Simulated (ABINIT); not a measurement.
# How slowly RPA converges: RbCl (Fm-3m)

Aim: the RPA correlation energy of RbCl (Fm-3m) as bands and response cutoff rise.

Calculated with ABINIT 10.8.3; LDA and many-body steps on it, plane waves.

The database entry behind the starting cell differs from later determinations by our own check (about 0.5 % short), so it need not match the best structure at ambient conditions.

**1. The structure**

The structure is cubic, space group Fm-3m (No. 225). Conventional cell: a = 6.548 Å, b = 6.548 Å, c = 6.548 Å, α = 90.00°, β = 90.00°, γ = 90.00°. Rb has 6 Cl at 3.27 Å nearest. Nearest to Cl lie 6 Rb at 3.27 Å. Farther neighbours and most contacts between anions are not listed.

The cell and positions come from the Crystallography Open Database and are kept as given unless a step says otherwise.

**2. Empty states on the mesh, 4×4×4 mesh, 608 bands**

This step: ABINIT 10.8.3; DFT, LDA, plane waves, norm-conserving pseudopotentials.

The sums over transitions need many empty states on a uniform mesh; this step solves for them.

The input, run.abi:

```
acell 3*1.0 Angstrom
rprim 
  0.000000000000 3.274000000000 3.274000000000
  3.274000000000 0.000000000000 3.274000000000
  3.274000000000 3.274000000000 -0.000000000000
ntypat 2
znucl 37 17
natom 2
typat 1 2
xred 
  0.000000000000 0.000000000000 0.000000000000
  0.500000000000 0.500000000000 0.500000000000
pp_dirpath "pseudos"
pseudos "Rb.upf, Cl.upf"
ecut 24
ngkpt 4 4 4
nshiftk 1
shiftk 0 0 0
kptopt 1
chksymbreak 0
irdden 1
istwfk *1
nband 608
prtvol 0
optdriver 6
gwr_task "HDIAGO"
paral_kgb 0
occopt 1
indata_prefix "in"
outdata_prefix "out"
tmpdata_prefix "tmp"
```

On the command line:

```console
OMP_NUM_THREADS=1 mpirun -n 4 abinit run.abi > log
```

The program printed:

```text
.Version 10.8.3 of ABINIT. v10.8.2 released Aug 2026.

 Symmetries : space group Fm -3 m (#225); Bravais cF (face-center cubic)
[... echo of the input left out ...]
== DATASET  1 ==================================================================
-   mpi_nproc: 4, omp_nthreads: 1 (-1 if OMP is not activated)

--- !DatasetInfo
iteration_state: {dtset: 1, }
dimensions: {natom: 2, nkpt: 8, mband: 608, nsppol: 1, nspinor: 1, nspden: 1, mpw: 2698, }
cutoff_energies: {ecut:  24.0, pawecutdg:  -1.0, }
electrons: {nelect:   1.60000000E+01, charge:   0.00000000E+00, occopt:   1.00000000E+00, tsmear:   1.00000000E-02, }

.Using double precision arithmetic; gwpc =  8

- Reading GS density from: in_DEN

--- Pseudopotential description ------------------------------------------------
- Rb Generated using ONCVPSP code by D. R. Hamann
- 37.00000   9.00000  180309                  znucl, zion, pspdat
12 -1012 2 -1 2226                            pspcod,pspxc,lmax,lloc,mmax
     nproj     2     2     2
  pspatm : epsatm=   34.43095479
         --- l  ekb(1:nproj) -->
             0    9.016699   -0.508289
             1    3.217695   -0.387021
             2    1.152608   -1.054299
 pspatm: atomic psp has been read  and splines computed

- Cl Generated using ONCVPSP code by D. R. Hamann
- 17.00000   7.00000  180309                  znucl, zion, pspdat
12 -1012 2 -1 1016                            pspcod,pspxc,lmax,lloc,mmax
     nproj     2     2     2
  pspatm : epsatm=    8.88507506
         --- l  ekb(1:nproj) -->
             0    8.195043    0.715728
             1    3.854313    1.104197
             2   -2.920207   -0.831515
 pspatm: atomic psp has been read  and splines computed

   6.93056478E+02                                ecore*ucvol(ha*bohr**3)
--------------------------------------------------------------------------------

 Total charge density [el/Bohr^3]
)     Maximum=    3.1774E-01  at reduced coord.    0.1000    0.8750    0.9750
)     Minimum=    7.0998E-04  at reduced coord.    0.2500    0.2500    0.2500
   Integrated=    1.6000E+01
- WARNING: Using ScaLAPACK for diagonalization, but ELPA library is highly recommended for both efficiency and memory reasons.
- WARNING: Using ScaLAPACK for diagonalization, but ELPA library is highly recommended for both efficiency and memory reasons.

 === KS gaps after direct diagonalization ===
 Direct band gap semiconductor
 Fundamental gap:     4.595 (eV)
   VBM:    -1.612 (eV) at k: [ 0.0000E+00,  0.0000E+00,  0.0000E+00]
   CBM:     2.983 (eV) at k: [ 0.0000E+00,  0.0000E+00,  0.0000E+00]
 Direct gap:         4.595 (eV) at k: [ 0.0000E+00,  0.0000E+00,  0.0000E+00]

== END DATASET(S) ==============================================================
================================================================================

 -outvars: echo values of variables after computation  --------
           etotal      0.0000000000E+00
            nband         608
             nkpt           8
          spgroup         225
 [... the other variables as echoed above ...]

 Calculation completed.
```

It took 16 s on 4 MPI ranks of AMD EPYC 9R45, shared host; peak memory 1.9 GiB; 61 s of CPU time.

Numbers from this step:

* gap: 4.595 eV
* k of the valence top: 0, 0, 0
* k of the conduction bottom: 0, 0, 0
* least direct gap: 4.595 eV
* k points computed: 8
* lowest point of the top converged band, above the valence top: 234.0127 eV

On this mesh the gap is 4.595 eV.

The density comes from a self-consistent run that is not shown.

**3. RPA energy: 4×4×4 mesh, 105 bands, screening to 87.1 eV**

The RPA dielectric matrix is built and inverted for each q.

This step: RPA screening on LDA, plane waves, norm-conserving pseudopotentials.

Edit run.abi of step 2 so:

```diff
@@ -20,10 +20,15 @@
 chksymbreak 0
-irdden 1
 istwfk *1
-nband 608
-prtvol 0
-optdriver 6
-gwr_task "HDIAGO"
-paral_kgb 0
 occopt 1
+irdwfk 1
+optdriver 3
+nband 105
+ecuteps 3.2
+inclvkb 2
+awtr 1
+symchi 1
+gwcalctyp 1
+nfreqre 0
+nfreqim 8
+gwrpacorr 1
 indata_prefix "in"
```

The program printed:

```text
.Version 10.8.3 of ABINIT. v10.8.2 released Aug 2026.

 Symmetries : space group Fm -3 m (#225); Bravais cF (face-center cubic)
[... echo of the input left out ...]
== DATASET  1 ==================================================================
-   mpi_nproc: 4, omp_nthreads: 1 (-1 if OMP is not activated)

--- !DatasetInfo
iteration_state: {dtset: 1, }
dimensions: {natom: 2, nkpt: 8, mband: 105, nsppol: 1, nspinor: 1, nspden: 1, mpw: 2698, }
cutoff_energies: {ecut:  24.0, pawecutdg:  -1.0, }
electrons: {nelect:   1.60000000E+01, charge:   0.00000000E+00, occopt:   1.00000000E+00, tsmear:   1.00000000E-02, }

 SCREENING: Calculation of the susceptibility and dielectric matrices

 Based on a program developped by R.W. Godby, V. Olevano, G. Onida, and L. Reining.
 Incorporated in ABINIT by V. Olevano, G.-M. Rignanese, and M. Torrent.
.Using double precision arithmetic ; gwpc =  8

[... cell and pseudopotentials left out ...]
--------------------------------------------------------------------------------

 ==== K-mesh for the wavefunctions ====
 Number of points in the irreducible wedge :     8
[... list of points left out ...]
 Together with 48 symmetry operations and time-reversal symmetry
 yields    64 points in the full Brillouin Zone.

 ==== Q-mesh for the screening function ====
 Number of points in the irreducible wedge :     8
[... list of points left out ...]
 Together with 48 symmetry operations and time-reversal symmetry
 yields    64 points in the full Brillouin Zone.

 setmesh: FFT mesh size selected  =    27x   27x   27
          total number of points  =        19683

 vcoul_init : cutoff-mode = AUXILIARY_FUNCTION
 q-points for optical limit:   1
     1)      0.000010    0.000020    0.000030

- screening: taking advantage of time-reversal symmetry
- Maximum band index for partially occupied states nbvw = 8
- Remaining bands to be divided among processors   nbcw = 97
- Number of bands treated by each node ~24

 Number of electrons calculated from density =   16.0000; Expected =   16.0000
 average of density, n =  0.033780
 r_s =    1.9190
 omega_plasma =   17.7290 [eV]

 calculating chi0 at frequencies [eV] :
  1    0.000000E+00    0.000000E+00
  2    0.000000E+00    1.343289E+03
  3    0.000000E+00    2.404413E+02
[...]
8    0.000000E+00    3.079585E+00
  9    0.000000E+00    5.512287E-01

--------------------------------------------------------------------------------
  q-point number  1        q = ( 0.000000, 0.000000, 0.000000) [r.l.u.]
--------------------------------------------------------------------------------
[... chi0 elements left out ...]
  [... further frequencies ...]

 For q-point:  0.000010 0.000020 0.000030
  dielectric constant =   2.3117
  dielectric constant without local fields =   2.7358

  Average fulfillment of the sum rule on Im[epsilon] for q-point    1 :     78.68  [%]
[... wings left out ...]
  q-point number  2        q = ( 0.250000, 0.000000, 0.000000) [r.l.u.]
--------------------------------------------------------------------------------
[... chi0 elements left out ...]
  [... further frequencies ...]

  Average fulfillment of the sum rule on Im[epsilon] for q-point    2 :     86.38  [%]

 [... 6 further q-points ...]
```

Wall time 10 s (4 MPI ranks); peak memory 0.72 GiB; 40 s of CPU time.

This step gave:

```yaml
eps_infinity_with_local_fields_on_this_mesh_along_the_program_s_q_direction: 2.312
the_same_without_local_fields: 2.736
plasma_frequency: 17.73 eV
plane_waves_in_the_screening_matrix: 137
rpa_correlation_energy: -14.54 eV
```

Local fields lower ε∞ by 16 %.

**4. RPA energy: 4×4×4 mesh, 217 bands, screening to 144.2 eV**

Edit run.abi of step 3 so:

```diff
@@ -24,4 +24,4 @@
 optdriver 3
-nband 105
-ecuteps 3.2
+nband 217
+ecuteps 5.3
 inclvkb 2
```

The program printed:

```text
.Version 10.8.3 of ABINIT. v10.8.2 released Aug 2026.

 Symmetries : space group Fm -3 m (#225); Bravais cF (face-center cubic)
[... echo of the input left out ...]
== DATASET  1 ==================================================================
-   mpi_nproc: 4, omp_nthreads: 1 (-1 if OMP is not activated)

--- !DatasetInfo
iteration_state: {dtset: 1, }
dimensions: {natom: 2, nkpt: 8, mband: 217, nsppol: 1, nspinor: 1, nspden: 1, mpw: 2698, }
cutoff_energies: {ecut:  24.0, pawecutdg:  -1.0, }
electrons: {nelect:   1.60000000E+01, charge:   0.00000000E+00, occopt:   1.00000000E+00, tsmear:   1.00000000E-02, }

 SCREENING: Calculation of the susceptibility and dielectric matrices

 Based on a program developped by R.W. Godby, V. Olevano, G. Onida, and L. Reining.
 Incorporated in ABINIT by V. Olevano, G.-M. Rignanese, and M. Torrent.
.Using double precision arithmetic ; gwpc =  8

[... cell and pseudopotentials left out ...]
--------------------------------------------------------------------------------

 ==== K-mesh for the wavefunctions ====
 Number of points in the irreducible wedge :     8
[...]
- Number of bands treated by each node ~52

 Number of electrons calculated from density =   16.0000; Expected =   16.0000
 average of density, n =  0.033780
 r_s =    1.9190
 omega_plasma =   17.7290 [eV]

 calculating chi0 at frequencies [eV] :
  1    0.000000E+00    0.000000E+00
  2    0.000000E+00    1.343289E+03
  3    0.000000E+00    2.404413E+02
[...]
8    0.000000E+00    3.079585E+00
  9    0.000000E+00    5.512287E-01

--------------------------------------------------------------------------------
  q-point number  1        q = ( 0.000000, 0.000000, 0.000000) [r.l.u.]
--------------------------------------------------------------------------------
[... chi0 elements left out ...]
  [... further frequencies ...]

 For q-point:  0.000010 0.000020 0.000030
  dielectric constant =   2.3103
  dielectric constant without local fields =   2.7368

  Average fulfillment of the sum rule on Im[epsilon] for q-point    1 :     88.46  [%]
[... wings left out ...]
  q-point number  2        q = ( 0.250000, 0.000000, 0.000000) [r.l.u.]
--------------------------------------------------------------------------------
[... chi0 elements left out ...]
  [... further frequencies ...]

  Average fulfillment of the sum rule on Im[epsilon] for q-point    2 :     91.72  [%]

 [... 6 further q-points ...]
```

It took 36 s on 4 MPI ranks; peak memory 1.3 GiB.

This step gave:

* ε∞ with local fields, on this mesh, along the program's q direction: 2.310
* the same without local fields: 2.737
* plasma frequency: 17.73 eV
* plane waves in the screening matrix: 283
* RPA correlation energy: -18.39 eV

**5. RPA energy: 4×4×4 mesh, 392 bands, screening to 215 eV**

Edit run.abi of step 4 so:

```diff
@@ -24,4 +24,4 @@
 optdriver 3
-nband 217
-ecuteps 5.3
+nband 392
+ecuteps 7.9
 inclvkb 2
```

The program printed:

```text
.Version 10.8.3 of ABINIT. v10.8.2 released Aug 2026.

 Symmetries : space group Fm -3 m (#225); Bravais cF (face-center cubic)
[... echo of the input left out ...]
== DATASET  1 ==================================================================
-   mpi_nproc: 4, omp_nthreads: 1 (-1 if OMP is not activated)

--- !DatasetInfo
iteration_state: {dtset: 1, }
dimensions: {natom: 2, nkpt: 8, mband: 392, nsppol: 1, nspinor: 1, nspden: 1, mpw: 2698, }
cutoff_energies: {ecut:  24.0, pawecutdg:  -1.0, }
[...]
[... chi0 elements left out ...]
  [... further frequencies ...]

 For q-point:  0.000010 0.000020 0.000030
  dielectric constant =   2.3098
  dielectric constant without local fields =   2.7370

  Average fulfillment of the sum rule on Im[epsilon] for q-point    1 :     93.27  [%]
[... wings left out ...]
  q-point number  2        q = ( 0.250000, 0.000000, 0.000000) [r.l.u.]
--------------------------------------------------------------------------------
[... chi0 elements left out ...]
  [... further frequencies ...]

  Average fulfillment of the sum rule on Im[epsilon] for q-point    2 :     94.63  [%]

 [... 6 further q-points ...]
```

It took 4.1 min on 4 MPI ranks; peak memory 2.4 GiB.

This step gave:

| Item | Value |
| --- | --- |
| ε∞ with local fields, on this mesh, along the program's q direction | 2.310 |
| the same without local fields | 2.737 |
| plasma frequency | 17.73 eV |
| plane waves in the screening matrix | 531 |
| RPA correlation energy | -20.70 eV |

**6. RPA energy: 4×4×4 mesh, 600 bands, screening to 288.4 eV**

Edit run.abi of step 5 so:

```diff
@@ -24,4 +24,4 @@
 optdriver 3
-nband 392
-ecuteps 7.9
+nband 600
+ecuteps 10.6
 inclvkb 2
```

The program printed:

```text
.Version 10.8.3 of ABINIT. v10.8.2 released Aug 2026.

 Symmetries : space group Fm -3 m (#225); Bravais cF (face-center cubic)
[... echo of the input left out ...]
== DATASET  1 ==================================================================
-   mpi_nproc: 4, omp_nthreads: 1 (-1 if OMP is not activated)

--- !DatasetInfo
iteration_state: {dtset: 1, }
dimensions: {natom: 2, nkpt: 8, mband: 600, nsppol: 1, nspinor: 1, nspden: 1, mpw: 2698, }
cutoff_energies: {ecut:  24.0, pawecutdg:  -1.0, }
[...]
[... chi0 elements left out ...]
  [... further frequencies ...]

 For q-point:  0.000010 0.000020 0.000030
  dielectric constant =   2.3098
  dielectric constant without local fields =   2.7371

  Average fulfillment of the sum rule on Im[epsilon] for q-point    1 :     95.49  [%]
[... wings left out ...]
  q-point number  2        q = ( 0.250000, 0.000000, 0.000000) [r.l.u.]
--------------------------------------------------------------------------------
[... chi0 elements left out ...]
  [... further frequencies ...]

  Average fulfillment of the sum rule on Im[epsilon] for q-point    2 :     96.06  [%]

 [... 6 further q-points ...]
```

Wall time 14 min (4 MPI ranks); peak memory 3.6 GiB.

This step gave:

* ε∞ with local fields, on this mesh, along the program's q direction: 2.310
* the same without local fields: 2.737
* plasma frequency: 17.73 eV
* plane waves in the screening matrix: 749
* RPA correlation energy: -21.66 eV

**7. RPA energy: 4×4×4 mesh, 217 bands, screening to 136.1 eV, 14 frequencies**

Edit run.abi of step 6 so:

```diff
@@ -24,4 +24,4 @@
 optdriver 3
-nband 600
-ecuteps 10.6
+nband 217
+ecuteps 5
 inclvkb 2
@@ -31,3 +31,3 @@
 nfreqre 0
-nfreqim 8
+nfreqim 14
 gwrpacorr 1
```

The program printed:

```text
.Version 10.8.3 of ABINIT. v10.8.2 released Aug 2026.

 Symmetries : space group Fm -3 m (#225); Bravais cF (face-center cubic)
[... echo of the input left out ...]
== DATASET  1 ==================================================================
-   mpi_nproc: 4, omp_nthreads: 1 (-1 if OMP is not activated)

--- !DatasetInfo
iteration_state: {dtset: 1, }
dimensions: {natom: 2, nkpt: 8, mband: 217, nsppol: 1, nspinor: 1, nspden: 1, mpw: 2698, }
cutoff_energies: {ecut:  24.0, pawecutdg:  -1.0, }
[...]
[... chi0 elements left out ...]
  [... further frequencies ...]

 For q-point:  0.000010 0.000020 0.000030
  dielectric constant =   2.3109
  dielectric constant without local fields =   2.7368

  Average fulfillment of the sum rule on Im[epsilon] for q-point    1 :     88.68  [%]
[... wings left out ...]
  q-point number  2        q = ( 0.250000, 0.000000, 0.000000) [r.l.u.]
--------------------------------------------------------------------------------
[... chi0 elements left out ...]
  [... further frequencies ...]

  Average fulfillment of the sum rule on Im[epsilon] for q-point    2 :     91.81  [%]

 [... 6 further q-points ...]
```

The job ended after 41 s (4 MPI ranks; peak memory 1.1 GiB; 2.7 min of CPU time).

Numbers from this step:

```yaml
eps_infinity_with_local_fields_on_this_mesh_along_the_program_s_q_direction: 2.311
the_same_without_local_fields: 2.737
plasma_frequency: 17.73 eV
plane_waves_in_the_screening_matrix: 259
rpa_correlation_energy: -18.19 eV
```

**8. The rungs together**

Times are wall times on 4 MPI ranks of AMD EPYC 9R45, shared host, good to a factor of about two.

```csv
bands,cutoff (eV),plane waves,frequencies,E_c (eV/atom),time
105,87.1,137,8,-7.272,10 s
217,144.2,283,8,-9.197,36 s
392,215,531,8,-10.351,4.1 min
600,288.4,749,8,-10.829,14 min
217,136.1,259,14,-9.093,41 s
```

**9. What came out**

| Item | Value |
| --- | --- |
| 4×4×4 mesh, 105 bands, screening to 87.1 eV | -7.272 eV/atom |
| 4×4×4 mesh, 217 bands, screening to 144.2 eV | -9.197 eV/atom |
| 4×4×4 mesh, 392 bands, screening to 215 eV | -10.351 eV/atom |
| 4×4×4 mesh, 600 bands, screening to 288.4 eV | -10.829 eV/atom |
| limit by the two highest rungs | -11.69 eV/atom |

**Reading.** Rows off the diagonal of bands and cutoff are checks and stay out of the ladder. The energy is still falling: −0.477 eV/atom over the last rung. A line in cutoff^(−3/2) puts the limit near -11.69 eV/atom, 8 % beyond the top rung; the pair below gives -11.76, so the estimate is rough. The value holds the valence electrons of these pseudopotentials alone, on one mesh; differences between structures converge far faster than the total.

[Paths, hosts, dates, memory and timing lines, banners, echoed tables and standing remarks are left out of the program output.]

[Logs are printed without paths, hosts, clocks, repeated set-up lines and the standing remarks that a program may print on its own settings, such as how far it seeks lower states.]

[Runs of the session that timed out or met a known fault of the program may be left out.]

[Hosts, paths, dates, database ids (printed as entryN), source tags and the programs' standing remarks are cut or masked in the printed files.]

[G0W0 gaps are taken among the corrected bands and points alone; a level outside them can change the order at an edge.]

[Where the unnamed code stands beside ABINIT at settings called matched, ABINIT's density can come from a denser mesh and the files from another edition; pairs whose starting gaps differed by over 0.03 eV were left out, so agreement reads better than it is.]
